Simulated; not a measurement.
# Charge state 0 of Cu_Mg in MgO (Fm-3m), part 2 of 2

How does the lattice of MgO (Fm-3m) respond to Cu_Mg at charge 0, and which states lie at the filling edge? The model is a cell of 54 host atoms with 1 Mg taken out and 1 Cu put in.

Plane-wave PAW DFT, r2SCAN; relaxation and single points of a defect supercell.

So far: The structure; Geometry, r2SCAN.

## (3) Single point

Level of this step: plane-wave PAW DFT, r2SCAN; single point of a neutral defect supercell on the structure relaxed with r2SCAN; PAW set soft_1.

Defect states can disperse in a cell of this size, so the energy is taken again at a 2×2×2 shifted mesh, on the relaxed structure. This run also reports how far each state near the gap is spread, and the spin density at the nuclei.

The sampling is now a 2×2×2 shifted mesh.

Contents of q0_M1.point/input.yaml:

```yaml
crystal:
  checkpoint: "../q0_M1.relax.run"
  host: checkpoint
basis:
  ecutwfc: 500
  xc_grid: 2
hamiltonian:
  xc: r2scan
  pseudopotentials: { kind: paw, paw: { folder: soft_1 } }
kpoints:
  mp_grid: { grid: [2, 2, 2], shift: [0.5, 0.5, 0.5] }
magnetization:
  spin_polarized: true
  initial_magnetization: 1
  spin_locking: { lock_magnetization: hard }
scf:
  occupations: { method: fermi_dirac, width: 0.01 }
  max_iter: 60
output:
  forces: true
  eigenvalues: true
  charged_corrections:
    epsilon: 3.24
    static_epsilon: 10.37
    defect_position: [0.666667, 0.666667, 0.333333]
  eigenstates: { localisation: true }
  populations: true
  efg: {}
checkpoint:
  read: "../q0_M1.relax.run"
  write: "../q0_M1.point.run"
  compress: false
  write_wavefunctions: false
  write_every: 100000
```

Started as:

```
$ dft run input.yaml --threads 4 --pin off --max-ram 7536MiB --backend cpu --events-out ev --progress --plain --runs-dir out
```

Numbers of over 12 decimals in the logs are rounded to 6 here.

The log of the run:

```text
[...]
crystal.checkpoint: the structure is that of <dir>, a `relax` run, at its step 6: its result, under r2scan at a charge of 0 e; 54 atoms read, 1 with a starting moment; crystal.structure_sha256 for this input is
[...]
Crystal: 54 atoms, lattice volume = 502.776 Å³
Basis set: ecut = 500 eV, 12675 PW (Γ), exchange–correlation on 144×144×144 points (8 copies of the dense FFT grid, shifted against one another)
Bands: 275, of which v1, the nominal top of the filled ones, is band 221 counted from 1 (220 counted from 0)
Symmetry: 1 space group operations
[...]
k-points: 4 of 8 (time reversal used)
[...]
Stability of the state it starts from, as read at its close in the collinear treatment: not read, because the mixer in use, unlike msr1, does not test its closes by its own steps (another_mixer); its run was given moments
Starting moments: Σ|m| = 1 μB on 1 of 54 sites; this step starts from the density that it was given
[...]
SCF iter   8: F=-72154.582131 eV  HF=-72154.582131 eV  |F-HF|=3.17e-9  |Δ(HF+E_count)|=   2.13e-7  Δρ=2.29e-6 (↑2.10e-6 ↓2.29e-6)  dr2=5.24e-8  dr2_τ=1.10e-9  dr2_m=5.25e-10  M=1.000 μB ∫|m|=1.115 μB  ethr=2.27e-11  ⟨swp⟩=3.6  Hψ=7178  notcnv=0
SCF 1 converged in 8 iterations: F = -72154.582131 eV  dr2 = 5.24e-8
[...]
this state was not tested for a lower state beside it, because the mixer in use, unlike msr1, does not test its closes by its own steps (another_mixer; see scf.mixing.algorithm and scf.lower_state_search)
SCF converged after 8 iterations
Magnetization: 1.0000 μB (221.0000 up, 220.0000 down)
Absolute magnetization: 1.1085 μB (∫|ρ↑−ρ↓|, with the PAW one-centre terms)
[...]
Per-site moments (μB) at R_I (Å): [(0.000587928, 0.846850), (0.00211696, 0.861815), (-1.8785455224126617e-5, 0.867226), [... 51 left out ...]
Free energy (F): -72154.582131 eV
[...]
Internal energy: -72154.582131 eV  (E = F + TS)
E sigma→0 (E₀):  -72154.582131 eV
Fermi energy:    9.751764 (↑ 11.333704, ↓ 9.751764) eV
[...]
--- Forces (eV/Å), atoms counted from 1 ---
  atom   1  Mg    -0.00294007     0.00346963     0.00558465
  atom   2  O     -0.00397079    -0.00383646     0.00072470
  [... 6 atoms left out ...]
  atom   9  Mg    -0.00592899     0.00089612     0.00107106
  [... 3 atoms left out ...]
  atom  13  Mg    -0.00347828     0.00542020     0.00049190
  [... 14 atoms left out ...]
  atom  28  O      0.00089486     0.02038896     0.02203709
  [... 3 atoms left out ...]
  atom  32  O      0.00516023     0.02634706     0.02642947
  [... 1 atom left out ...]
  atom  34  O     -0.00031351     0.00678000     0.00988089
  [... 9 atoms left out ...]
  atom  44  O      0.00102374    -0.01018576    -0.01361896
  [... 1 atom left out ...]
  atom  46  O     -0.00623323    -0.02988214    -0.02540729
  [... 3 atoms left out ...]
  atom  50  O     -0.00709490    -0.02740493    -0.02390703
  atom  51  Cu    -0.00440328     0.00525044     0.00351924
  [... 1 atom left out ...]
  atom  53  Mg    -0.00068431     0.00020338    -0.00103567
  [... 1 atom left out ...]
  max |Σ_I F_I| component: 1.02e-2 eV/Å
--- PAW observables at the nuclei: V_zz in 10²¹ V/m², potentials from the cell's mean, atoms counted from 1 ---
  [... 16 lines on atoms farther from the defect left out ...]
  atom   9  Mg V_zz =    +0.245680   η = 0.5810   by run symmetry: allowed
            electrostatic potential = -1105.684986 V   contact ρ = 7811.506784 e/Å³   contact ρ_s (e/Å³): all electrons -0.011296, valence -0.011026
  [... 6 lines on atoms farther from the defect left out ...]
  atom  13  Mg V_zz =    +0.234552   η = 0.5580   by run symmetry: allowed
[...]
atom  28  O  V_zz =    +1.757804   η = 0.0429   by run symmetry: allowed
[...]
atom  32  O  V_zz =    +1.652586   η = 0.0451   by run symmetry: allowed
[...]
atom  34  O  V_zz =    +4.966900   η = 0.0033   by run symmetry: allowed
[...]
atom  44  O  V_zz =    +4.968970   η = 0.0019   by run symmetry: allowed
[...]
atom  46  O  V_zz =    +1.643311   η = 0.0436   by run symmetry: allowed
[...]
atom  50  O  V_zz =    +1.751372   η = 0.0428   by run symmetry: allowed
[...]
atom  51  Cu V_zz =   +25.103637   η = 0.0335   by run symmetry: allowed
[...]
atom  53  Mg V_zz =    +0.263196   η = 0.6018   by run symmetry: allowed
[...]
--- Band table (eV; the first three rows and the last of 8) ---
[...]
[... further k-points left out ...]
--- Löwdin populations: 54 sites ---
  site symbol       q [e]    m [muB]
     0     Mg      8.4361     0.0001
     1      O      7.4239     0.0021
  [... 6 atoms left out ...]
     8     Mg      8.4355    -0.0006
  [... 3 atoms left out ...]
    12     Mg      8.4355    -0.0006
  [... 14 atoms left out ...]
    27      O      7.3844     0.0347
  [... 3 atoms left out ...]
    31      O      7.3863     0.0322
  [... 1 atom left out ...]
    33      O      7.3225     0.1136
  [... 9 atoms left out ...]
    43      O      7.3224     0.1136
  [... 1 atom left out ...]
    45      O      7.3864     0.0321
  [... 3 atoms left out ...]
    49      O      7.3845     0.0347
    50     Cu     17.8389     0.6232
  [... 1 atom left out ...]
    52     Mg      8.4355    -0.0006
  [... 1 atom left out ...]
  spilling = 0.008438 (of n_electrons = 441.000000)
```

Elapsed: 1.8 min, on 4 threads of Arm Neoverse V2, shared host; peak memory 4 GiB; 7.1 min of CPU time.

Under r2SCAN at a 2×2×2 shifted mesh the largest force component on this structure is 0.03 eV/Å.

States next to the filling edge at the first k-point, on the run's own zero (eigenstates.tsv). The participation number counts the atoms that a state is spread over, of 54; bands count from 0.

| spin | band | energy (eV) | occupation | participation | largest share on | share |
| --- | --- | --- | --- | --- | --- | --- |
| down | 214 | 7.527 | 1.00 | 6.8 | Cu51 | 0.35 |
| down | 215 | 7.590 | 1.00 | 8.5 | Cu51 | 0.30 |
| down | 216 | 7.754 | 1.00 | 30.7 | O26 | 0.04 |
| down | 217 | 7.768 | 1.00 | 30.9 | O42 | 0.04 |
| down | 218 | 8.093 | 1.00 | 1.9 | Cu51 | 0.72 |
| down | 219 | 9.364 | 1.00 | 2.6 | Cu51 | 0.60 |
| down | 220 | 10.204 | 0.00 | 2.2 | Cu51 | 0.66 |
| down | 221 | 13.836 | 0.00 | 51.7 | Cu51 | 0.04 |
| down | 222 | 15.754 | 0.00 | 46.0 | Cu51 | 0.06 |
| down | 223 | 16.381 | 0.00 | 39.1 | Cu51 | 0.09 |
| down | 224 | 16.567 | 0.00 | 46.6 | O34 | 0.05 |
| up | 215 | 7.507 | 1.00 | 17.2 | Cu51 | 0.16 |
| up | 216 | 7.604 | 1.00 | 7.0 | Cu51 | 0.34 |
| up | 217 | 7.742 | 1.00 | 30.4 | O10 | 0.04 |
| up | 218 | 7.747 | 1.00 | 30.4 | O42 | 0.04 |
| up | 219 | 8.251 | 1.00 | 6.2 | Cu51 | 0.32 |
| up | 220 | 8.850 | 1.00 | 3.3 | Cu51 | 0.51 |
| up | 221 | 13.809 | 0.00 | 50.7 | Cu51 | 0.05 |
| up | 222 | 15.713 | 0.00 | 42.2 | Cu51 | 0.07 |
| up | 223 | 16.329 | 0.00 | 37.9 | Cu51 | 0.09 |
| up | 224 | 16.546 | 0.00 | 45.8 | O44 | 0.05 |
| up | 225 | 16.597 | 0.00 | 50.3 | O50 | 0.03 |

Under r2SCAN at the first k-point of a 2×2×2 shifted mesh, the highest filled state is spin down, spread over 3 of 54 atoms, and the lowest empty one, 0.84 eV above it, is spin down, spread over 2 of 54 atoms.

Valence electrons by atom (Löwdin), nearest atoms first, with the excess over far atoms of the same element, which can also hold differences between inequivalent host sites (the log counts sites from 0):

```
atom  distance from the centre (Å)  electrons  excess
Cu51                          0.00     17.839       -
 O44                          2.03      7.322  -0.102
 O34                          2.03      7.322  -0.102
 O50                          2.17      7.384  -0.040
 O28                          2.17      7.384  -0.040
 O46                          2.17      7.386  -0.038
 O32                          2.18      7.386  -0.038
 Mg9                          2.97      8.436  -0.001
```

The largest moments in the atoms' spheres: Cu51 0.69, O44 0.09, O34 0.09, O28 0.03, O50 0.03, O32 0.03 μB.

Isotropic hyperfine couplings from the contact spin densities (Fermi contact term with core polarisation, no dipolar part), the largest:

```
atom  isotope  distance from the centre (Å)  contact spin density (e/Å³)  A (MHz)
Cu51     63Cu                          0.00                       -0.959   -168.6
 O34      17O                          2.03                        0.460    -41.3
 O44      17O                          2.03                        0.460    -41.3
 O28      17O                          2.17                        0.117    -10.5
 O50      17O                          2.17                        0.117    -10.5
 O32      17O                          2.18                        0.106     -9.5
 O46      17O                          2.17                        0.105     -9.5
Mg23     25Mg                          4.20                       0.0417     -1.7
 Mg7     25Mg                          4.20                       0.0415     -1.7
 O22      17O                          4.68                      0.00771     -0.7
```

From the caveats of place-levels on the r2SCAN run of this state at a 2×2×2 shifted mesh, each cut to its opening words:

- charge 0 (1 μB): its alignment with the host at atomic sites is doubtful: the cell is too small to show whether the defect's potential has decayed: take a larger one
- charge 0 (1 μB): flagged: stability check not made

## (4) What came out

```json
{
  "charge": "0",
  "total moment": "1.00 μB, locked in the input",
  "energy gained in the first finished relaxation of this state as set up": "0.97 eV, from the randomly displaced start",
  "largest displacement from the ideal sites": "0.07 Å",
  "neighbours of Cu51": "O 2.03, O 2.03, O 2.17, O 2.17, O 2.17, O 2.18 Å",
  "move of Cu51 off its site": "0.00 Å",
  "highest filled state at the first k-point": "spin down, spread over 3 of 54 atoms",
  "lowest empty state at the first k-point": "0.84 eV above it, spin down, spread over 2 of 54 atoms",
  "largest moment in an atom's sphere": "0.69 μB on Cu51",
  "largest contact hyperfine coupling": "-169 MHz (63Cu, Cu51)"
}
```

At charge 0 the cell relaxes by 0.97 eV from its start (a figure that depends in part on that start) in its first finished relaxation; after the last one (r2SCAN) atoms stand up to 0.07 Å from the ideal sites; at the first k-point the highest filled state is spread over 3 of 54 atoms and the lowest empty one lies 0.84 eV above it. place-levels (r2SCAN) holds charge 0 at 1 μB, and puts (+1/0) at 1.13 eV and (0/−1) at 3.11 eV above the valence top, with a gap of 5.68 eV. The energy fell by 0.968 eV from the randomly displaced start; against the sites as typed, O44 ends farthest off, by 0.07 Å. What this leaves open: the images are only 8.9 Å apart; r2SCAN makes the gap too small and tends to spread out bound carriers.

[Logs are printed without paths, hosts, clocks, repeated set-up lines and the standing remarks that a program may print on its own settings, such as how far it seeks lower states.]

[Hosts, paths, dates, database ids (printed as entryN), source tags and the programs' standing remarks are cut or masked in the printed files.]

[A defect's name tells the site on which it was built; relaxed atoms can leave that site.]

[For some hosts the program warned that the k-mesh of the response run may be too coarse for force constants and the static dielectric constant; such warnings are not shown here.]
